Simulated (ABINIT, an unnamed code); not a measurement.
# GaS (P6_3/mmc): one start, several treatments of the self-energy

Aim: compare treatments of exchange, screening and correlation for the gap of GaS (P6_3/mmc).

Calculated with ABINIT 10.8.3; PBE and many-body steps on it, plane waves.

**What was measured.**

- Gap 3.05 eV: direct gap; 77 K; bulk crystal (earlier work) (quoted in “Vapor-liquid-solid growth of highly-mismatched semiconductor nanowires with high-fidelity van der Waals layer stacking”, 2022, arxiv:2211.03366).

- Gap 2.58 eV: indirect gap from Tauc plot; optical absorption, Tauc plot; 300 K; bulk crystal (layered crystal grown by chemical vapour transport with I2) (“Photoelectric Properties of GaS1−xSex (0 ≤ x ≤ 1) Layered Crystals”, 2024, pmc:11054839).

- Gap 2.52 eV: optical gap from photocurrent edge; photoconductivity spectroscopy; bulk crystal (thick flake, 300-350 nm, on Au electrodes) (“Growth and Liquid-Phase Exfoliation of GaSe1−xSx Crystals”, 2022, pmc:9605154).

**1. Starting point**

The structure is hexagonal, space group P6_3/mmc (No. 194). Conventional cell: a = 3.585 Å, b = 3.585 Å, c = 15.500 Å, α = 90.00°, β = 90.00°, γ = 120.00°. Nearest to Ga lie 3 S at 2.34 Å and 1 Ga at 2.48 Å. S has 3 Ga at 2.34 Å nearest. Farther neighbours and most contacts between anions are not listed.

Structure file:

```cif
data_structure
_symmetry_space_group_name_H-M 'P6_3/mmc'
_symmetry_Int_Tables_number 194
_cell_length_a 3.5850
_cell_length_b 3.5850
_cell_length_c 15.5000
_cell_angle_alpha 90.000
_cell_angle_beta 90.000
_cell_angle_gamma 120.000
_cell_volume 172.52
loop_
_atom_site_label
_atom_site_type_symbol
_atom_site_symmetry_multiplicity
_atom_site_Wyckoff_symbol
_atom_site_fract_x
_atom_site_fract_y
_atom_site_fract_z
_atom_site_occupancy
Ga1 Ga 4 f 0.33333 0.66667 0.17000 1
S1 S 4 f 0.33333 0.66667 0.60000 1
```

The cell and positions come from the Crystallography Open Database and are kept as given unless a step says otherwise.

**2. Empty states on the mesh, 3×3×1 mesh, 422 bands**

This step: ABINIT 10.8.3; DFT, PBE, plane waves, norm-conserving pseudopotentials.

The sums over transitions need many empty states on a uniform mesh; this step solves for them.

run.abi reads:

```
acell 3*1.0 Angstrom
rprim 
  3.585000000019 -0.000000000004 0.000000000000
  -1.792500000006 3.104701072586 0.000000000000
  0.000000000000 0.000000000000 15.500000000000
ntypat 2
znucl 31 16
natom 8
typat 1 1 1 1 2 2 2 2
xred 
  0.333333333333 0.666666666667 0.170000000000
  0.666666666667 0.333333333333 0.670000000000
  0.333333333333 0.666666666667 0.330000000000
  0.666666666667 0.333333333333 0.830000000000
  0.333333333333 0.666666666667 0.600000000000
  0.666666666667 0.333333333333 0.100000000000
  0.333333333333 0.666666666667 0.900000000000
  0.666666666667 0.333333333333 0.400000000000
pp_dirpath "pseudos"
pseudos "Ga.upf, S.upf"
ecut 45
ngkpt 3 3 1
nshiftk 1
shiftk 0 0 0
kptopt 1
chksymbreak 0
iscf -2
irdden 1
istwfk *1
nband 422
nbdbuf 38
tolwfr 1e-09
nstep 60
prtvol 0
indata_prefix "in"
outdata_prefix "out"
tmpdata_prefix "tmp"
```

Run with:

```sh
OMP_NUM_THREADS=2 mpirun -n 3 abinit run.abi > log
```

Numbers of over 12 decimals in the logs are rounded to 6 here.

The program printed:

```text
.Version 10.8.3 of ABINIT. v10.8.2 released Aug 2026.

 Symmetries : space group P6_3/m m c (#194); Bravais hP (primitive hexag.)
[... echo of the input left out ...]
== DATASET  1 ==================================================================
-   mpi_nproc: 3, omp_nthreads: 2 (-1 if OMP is not activated)

--- !DatasetInfo
iteration_state: {dtset: 1, }
dimensions: {natom: 8, nkpt: 3, mband: 422, nsppol: 1, nspinor: 1, nspden: 1, mpw: 16842, }
cutoff_energies: {ecut:  45.0, pawecutdg:  -1.0, }
[...]
3.28519    3.29170    3.32116    3.33800    3.33800    3.35007    3.35007    3.36910
   3.36910    3.37271    3.40890    3.41967    3.43610    3.44331    3.45932    3.45956
   3.46105    3.47237    3.47584    3.48937    3.49735    3.51707
 prteigrs : prtvol=0 or 1, do not print more k-points.

== END DATASET(S) ==============================================================
================================================================================

 -outvars: echo values of variables after computation  --------
            nband         422
             nkpt           3
          spgroup         194
 [... the other variables as echoed above ...]

 Calculation completed.
```

It took 6.3 min on 3 MPI ranks of Intel Xeon 6975P-C (Granite Rapids), shared host; peak memory 0.77 GiB; 30 min of CPU time.

This step gave:

| Quantity | Value |
| --- | --- |
| gap | 1.644 eV |
| k of the valence top | 0, 0, 0 |
| k of the conduction bottom | 0, 0, 0 |
| least direct gap | 1.644 eV |
| k points computed | 3 |
| lowest point of the top converged band, above the valence top | 81.1659 eV |

On this mesh the gap is 1.644 eV.

The density comes from a self-consistent run that is not shown.

**3. Screening, 3×3×1 mesh, 188 bands, screening to 141.5 eV**

The RPA dielectric matrix is built and inverted for each q.

This step: RPA screening on PBE, plane waves, norm-conserving pseudopotentials.

Changes to run.abi since step 2:

```diff
@@ -26,10 +26,11 @@
 chksymbreak 0
-iscf -2
-irdden 1
 istwfk *1
-nband 422
-nbdbuf 38
-tolwfr 1e-09
-nstep 60
-prtvol 0
+occopt 1
+irdwfk 1
+optdriver 3
+nband 188
+ecuteps 5.2
+inclvkb 2
+awtr 1
+symchi 1
 indata_prefix "in"
```

Run with:

```sh
OMP_NUM_THREADS=1 mpirun -n 8 abinit run.abi > log
```

The program printed:

```text
.Version 10.8.3 of ABINIT. v10.8.2 released Aug 2026.

 Symmetries : space group P6_3/m m c (#194); Bravais hP (primitive hexag.)
[... echo of the input left out ...]
== DATASET  1 ==================================================================
-   mpi_nproc: 8, omp_nthreads: 1 (-1 if OMP is not activated)

--- !DatasetInfo
iteration_state: {dtset: 1, }
dimensions: {natom: 8, nkpt: 3, mband: 188, nsppol: 1, nspinor: 1, nspden: 1, mpw: 16842, }
cutoff_energies: {ecut:  45.0, pawecutdg:  -1.0, }
electrons: {nelect:   1.08000000E+02, charge:   0.00000000E+00, occopt:   1.00000000E+00, tsmear:   1.00000000E-02, }

 SCREENING: Calculation of the susceptibility and dielectric matrices

 Based on a program developped by R.W. Godby, V. Olevano, G. Onida, and L. Reining.
 Incorporated in ABINIT by V. Olevano, G.-M. Rignanese, and M. Torrent.
.Using double precision arithmetic ; gwpc =  8

[... cell and pseudopotentials left out ...]
--------------------------------------------------------------------------------

 ==== K-mesh for the wavefunctions ====
 Number of points in the irreducible wedge :     3
[... list of points left out ...]
 Together with 24 symmetry operations and time-reversal symmetry
 yields     9 points in the full Brillouin Zone.

 ==== Q-mesh for the screening function ====
 Number of points in the irreducible wedge :     3
[... list of points left out ...]
 Together with 24 symmetry operations and time-reversal symmetry
 yields     9 points in the full Brillouin Zone.

 setmesh: FFT mesh size selected  =    24x   24x  120
          total number of points  =        69120

 vcoul_init : cutoff-mode = AUXILIARY_FUNCTION
 q-points for optical limit:   1
     1)      0.000010    0.000020    0.000030

- screening: taking advantage of time-reversal symmetry
- Maximum band index for partially occupied states nbvw = 54
- Remaining bands to be divided among processors   nbcw = 134
- Number of bands treated by each node ~16

 Number of electrons calculated from density =  108.0000; Expected =  108.0000
 average of density, n =  0.092766
 r_s =    1.3704
 omega_plasma =   29.3798 [eV]

 calculating chi0 at frequencies [eV] :
  1    0.000000E+00    0.000000E+00
  2    0.000000E+00    2.937980E+01

--------------------------------------------------------------------------------
  q-point number  1        q = ( 0.000000, 0.000000, 0.000000) [r.l.u.]
--------------------------------------------------------------------------------
[... chi0 elements left out ...]
 For q-point:  0.000010 0.000020 0.000030
  dielectric constant =   9.6096
  dielectric constant without local fields =  11.0389

  Average fulfillment of the sum rule on Im[epsilon] for q-point    1 :     35.18  [%]
[... wings left out ...]
  q-point number  2        q = ( 0.333333, 0.000000, 0.000000) [r.l.u.]
--------------------------------------------------------------------------------
[... chi0 elements left out ...]
  Average fulfillment of the sum rule on Im[epsilon] for q-point    2 :     33.05  [%]

 [... 1 further q-points ...]
```

The job ended after 94 s (8 MPI ranks; peak memory 4.3 GiB; 13 min of CPU time).

Numbers from this step:

| Item | Value |
| --- | --- |
| ε∞ with local fields, on this mesh, along the program's q direction | 9.610 |
| the same without local fields | 11.04 |
| plasma frequency | 29.38 eV |
| plane waves in the screening matrix | 691 |

Local fields lower ε∞ by 13 %. On a Γ-centred mesh this coarse the value itself is usually too large, while a short band sum pulls it down.

**4. G0W0, Godby-Needs plasmon pole**

The self-energy is evaluated for the states that the input lists, and the levels follow from it, in one-shot runs by the linearised quasiparticle equation.

This step: G0W0 on PBE, plane waves, norm-conserving pseudopotentials.

Changes to run.abi since step 3:

```diff
@@ -29,8 +29,15 @@
 irdwfk 1
-optdriver 3
+optdriver 4
 nband 188
+gwcalctyp 0
+ecutsigx 45
+symsigma 1
+nkptgw 1
+kptgw 
+  0.0000000000 0.0000000000 0.0000000000
+bdgw 
+  52 56
 ecuteps 5.2
-inclvkb 2
-awtr 1
-symchi 1
+irdscr 1
+ppmodel 1
 indata_prefix "in"
```

The program printed:

```text
.Version 10.8.3 of ABINIT. v10.8.2 released Aug 2026.

 Symmetries : space group P6_3/m m c (#194); Bravais hP (primitive hexag.)
[... echo of the input left out ...]
== DATASET  1 ==================================================================
-   mpi_nproc: 8, omp_nthreads: 1 (-1 if OMP is not activated)

--- !DatasetInfo
iteration_state: {dtset: 1, }
dimensions: {natom: 8, nkpt: 3, mband: 188, nsppol: 1, nspinor: 1, nspden: 1, mpw: 16842, }
cutoff_energies: {ecut:  45.0, pawecutdg:  -1.0, }
electrons: {nelect:   1.08000000E+02, charge:   0.00000000E+00, occopt:   1.00000000E+00, tsmear:   1.00000000E-02, }

 SIGMA: Calculation of the GW corrections

 Based on a program developped by R.W. Godby, V. Olevano, G. Onida, and L. Reining.
 Incorporated in ABINIT by V. Olevano, G.-M. Rignanese, and M. Torrent.
.Using double precision arithmetic ; gwpc =  8

[... cell and pseudopotentials left out ...]
--------------------------------------------------------------------------------

 ==== K-mesh for the wavefunctions ====
 Number of points in the irreducible wedge :     3
[... list of points left out ...]
 Together with 24 symmetry operations and time-reversal symmetry
 yields     9 points in the full Brillouin Zone.

 ==== Q-mesh for screening function ====
 Number of points in the irreducible wedge :     3
[... list of points left out ...]
 Together with 24 symmetry operations and time-reversal symmetry
 yields     9 points in the full Brillouin Zone.

 vcoul_init : cutoff-mode = AUXILIARY_FUNCTION
 q-points for optical limit:   1
     1)      0.000010    0.000020    0.000030
 setmesh: FFT mesh size selected  =    36x   36x  180
          total number of points  =       233280

 Number of electrons calculated from density =  108.0000; Expected =  108.0000
 average of density, n =  0.092766
 r_s =    1.3704
 omega_plasma =   29.3798 [eV]

 === KS Band Gaps ===
  >>>> For spin  1
   Minimum direct gap =   1.6435 [eV], located at k-point      :   0.0000  0.0000  0.0000
   Fundamental gap    =   1.6435 [eV], Top of valence bands at :   0.0000  0.0000  0.0000
                                       Bottom of conduction at :   0.0000  0.0000  0.0000
 SIGMA fundamental parameters:
 PLASMON POLE MODEL  1
 number of plane-waves for SigmaX                16751
 number of plane-waves for SigmaC and W            691
 number of plane-waves for wavefunctions         16751
 number of bands                                   188
 number of independent spin polarizations            1
 number of spinorial components                      1
 number of k-points in IBZ                           3
 number of q-points in IBZ                           3
 number of symmetry operations                      24
 number of k-points in BZ                            9
 number of q-points in BZ                            9
 number of frequencies for dSigma/dE                 9
 frequency step for dSigma/dE [eV]                0.25
 number of omega for Sigma on real axis              0
 max omega for Sigma on real axis  [eV]           0.00
 zcut for avoiding poles [eV]                     0.10

 EPSILON^-1 parameters (SCR file):
 dimension of the eps^-1 matrix on file            691
 dimension of the eps^-1 matrix used               691
 number of plane-waves for wavefunctions         16751
 number of bands                                   188
 number of q-points in IBZ                           3
 number of frequencies                               2
 number of real frequencies                          1
 number of imag frequencies                          1

 matrix elements of self-energy operator (all in [eV])

 Perturbative Calculation

--- !SelfEnergy_ee
iteration_state: {dtset: 1, }
kpoint     : [   0.000,    0.000,    0.000, ]
spin       : 1
KS_gap     :    1.644
QP_gap     :    2.766
Delta_QP_KS:    1.123
data: !SigmaeeData |
     Band     E0 <VxcDFT>   SigX SigC(E0)      Z dSigC/dE  Sig(E)    E-E0       E
       52   3.102 -14.314 -17.624   2.651   0.775  -0.290 -14.825  -0.511   2.592
       53   3.102 -14.314 -17.624   2.651   0.775  -0.290 -14.825  -0.511   2.592
       54   4.527 -13.446 -15.736   1.734   0.783  -0.278 -13.882  -0.436   4.091
       55   6.170 -12.608  -8.033  -3.712   0.797  -0.255 -11.920   0.687   6.857
       56   6.872 -12.992  -8.247  -3.785   0.792  -0.263 -12.232   0.760   7.632

== END DATASET(S) ==============================================================
================================================================================

 -outvars: echo values of variables after computation  --------
           etotal      0.0000000000E+00
            nband         188
             nkpt           3
          spgroup         194
 [... the other variables as echoed above ...]

 Calculation completed.
```

The job ended after 14 s (8 MPI ranks; peak memory 2.9 GiB).

Numbers from this step:

| Item | Value |
| --- | --- |
| G0W0 gap on the points computed | 2.766 eV |
| starting gap on the mesh | 1.644 eV |
| k of the valence top | 0, 0, 0 |
| k of the conduction bottom | 0, 0, 0 |
| Z at the valence top | 0.783 |
| Z at the conduction bottom | 0.797 |
| least direct G0W0 gap on the computed points | 2.766 eV |

The gap on the mesh goes from 1.64 eV to 2.77 eV, a correction of +1.12 eV.

**5. G0W0, Engel-Farid plasmon pole**

Changes to run.abi since step 4:

```diff
@@ -41,3 +41,3 @@
 irdscr 1
-ppmodel 1
+ppmodel 4
 indata_prefix "in"
```

The program printed:

```text
.Version 10.8.3 of ABINIT. v10.8.2 released Aug 2026.

 Symmetries : space group P6_3/m m c (#194); Bravais hP (primitive hexag.)
[... echo of the input left out ...]
== DATASET  1 ==================================================================
-   mpi_nproc: 8, omp_nthreads: 1 (-1 if OMP is not activated)

--- !DatasetInfo
iteration_state: {dtset: 1, }
dimensions: {natom: 8, nkpt: 3, mband: 188, nsppol: 1, nspinor: 1, nspden: 1, mpw: 16842, }
cutoff_energies: {ecut:  45.0, pawecutdg:  -1.0, }
electrons: {nelect:   1.08000000E+02, charge:   0.00000000E+00, occopt:   1.00000000E+00, tsmear:   1.00000000E-02, }

 SIGMA: Calculation of the GW corrections

 Based on a program developped by R.W. Godby, V. Olevano, G. Onida, and L. Reining.
 Incorporated in ABINIT by V. Olevano, G.-M. Rignanese, and M. Torrent.
.Using double precision arithmetic ; gwpc =  8

[... cell and pseudopotentials left out ...]
--------------------------------------------------------------------------------

 ==== K-mesh for the wavefunctions ====
 Number of points in the irreducible wedge :     3
[... list of points left out ...]
 Together with 24 symmetry operations and time-reversal symmetry
 yields     9 points in the full Brillouin Zone.

 ==== Q-mesh for screening function ====
 Number of points in the irreducible wedge :     3
[... list of points left out ...]
 Together with 24 symmetry operations and time-reversal symmetry
 yields     9 points in the full Brillouin Zone.

 vcoul_init : cutoff-mode = AUXILIARY_FUNCTION
 q-points for optical limit:   1
     1)      0.000010    0.000020    0.000030
 setmesh: FFT mesh size selected  =    36x   36x  180
          total number of points  =       233280

 Number of electrons calculated from density =  108.0000; Expected =  108.0000
[...]
number of q-points in IBZ                           3
 number of symmetry operations                      24
 number of k-points in BZ                            9
 number of q-points in BZ                            9
 number of frequencies for dSigma/dE                 9
 frequency step for dSigma/dE [eV]                0.25
 number of omega for Sigma on real axis              0
 max omega for Sigma on real axis  [eV]           0.00
 zcut for avoiding poles [eV]                     0.10

 EPSILON^-1 parameters (SCR file):
 dimension of the eps^-1 matrix on file            691
 dimension of the eps^-1 matrix used               691
 number of plane-waves for wavefunctions         16751
 number of bands                                   188
 number of q-points in IBZ                           3
 number of frequencies                               2
 number of real frequencies                          1
 number of imag frequencies                          1

 matrix elements of self-energy operator (all in [eV])

 Perturbative Calculation

--- !SelfEnergy_ee
iteration_state: {dtset: 1, }
kpoint     : [   0.000,    0.000,    0.000, ]
spin       : 1
KS_gap     :    1.644
QP_gap     :    2.761
Delta_QP_KS:    1.117
data: !SigmaeeData |
     Band     E0 <VxcDFT>   SigX SigC(E0)      Z dSigC/dE  Sig(E)    E-E0       E
       52   3.102 -14.314 -17.624   2.495   0.785  -0.273 -14.954  -0.640   2.462
       53   3.102 -14.314 -17.624   2.495   0.785  -0.273 -14.954  -0.640   2.462
       54   4.527 -13.446 -15.736   1.583   0.793  -0.261 -14.007  -0.561   3.966
       55   6.170 -12.608  -8.033  -3.887   0.809  -0.236 -12.051   0.557   6.727
       56   6.872 -12.992  -8.247  -3.938   0.804  -0.244 -12.343   0.649   7.521

== END DATASET(S) ==============================================================
================================================================================

 -outvars: echo values of variables after computation  --------
           etotal      0.0000000000E+00
            nband         188
             nkpt           3
          spgroup         194
 [... the other variables as echoed above ...]

 Calculation completed.
```

Run time: 13 s. Hardware: 8 MPI ranks; peak memory 2.9 GiB; 1.7 min of CPU time.

This step gave:

```yaml
g0w0_gap_on_the_points_computed: 2.761 eV
starting_gap_on_the_mesh: 1.644 eV
k_of_the_valence_top: 0, 0, 0
k_of_the_conduction_bottom: 0, 0, 0
z_at_the_valence_top: 0.793
z_at_the_conduction_bottom: 0.809
least_direct_g0w0_gap_on_the_computed_points: 2.761 eV
```

Against G0W0 in ABINIT (3×3×1 mesh, 188 bands, screening to 141.5 eV, Godby-Needs plasmon pole), the gap moves by −0.005 eV.

(Part 1 of 2 ends here.)

[Paths, hosts, dates, memory and timing lines, banners, echoed tables and standing remarks are left out of the program output.]

[Logs are printed without paths, hosts, clocks, repeated set-up lines and the standing remarks that a program may print on its own settings, such as how far it seeks lower states.]

[Runs of the session that timed out or met a known fault of the program may be left out.]

[Hosts, paths, dates, database ids (printed as entryN), source tags and the programs' standing remarks are cut or masked in the printed files.]

[G0W0 gaps are taken among the corrected bands and points alone; a level outside them can change the order at an edge.]

[Where the unnamed code stands beside ABINIT at settings called matched, ABINIT's density can come from a denser mesh and the files from another edition; pairs whose starting gaps differed by over 0.03 eV were left out, so agreement reads better than it is.]
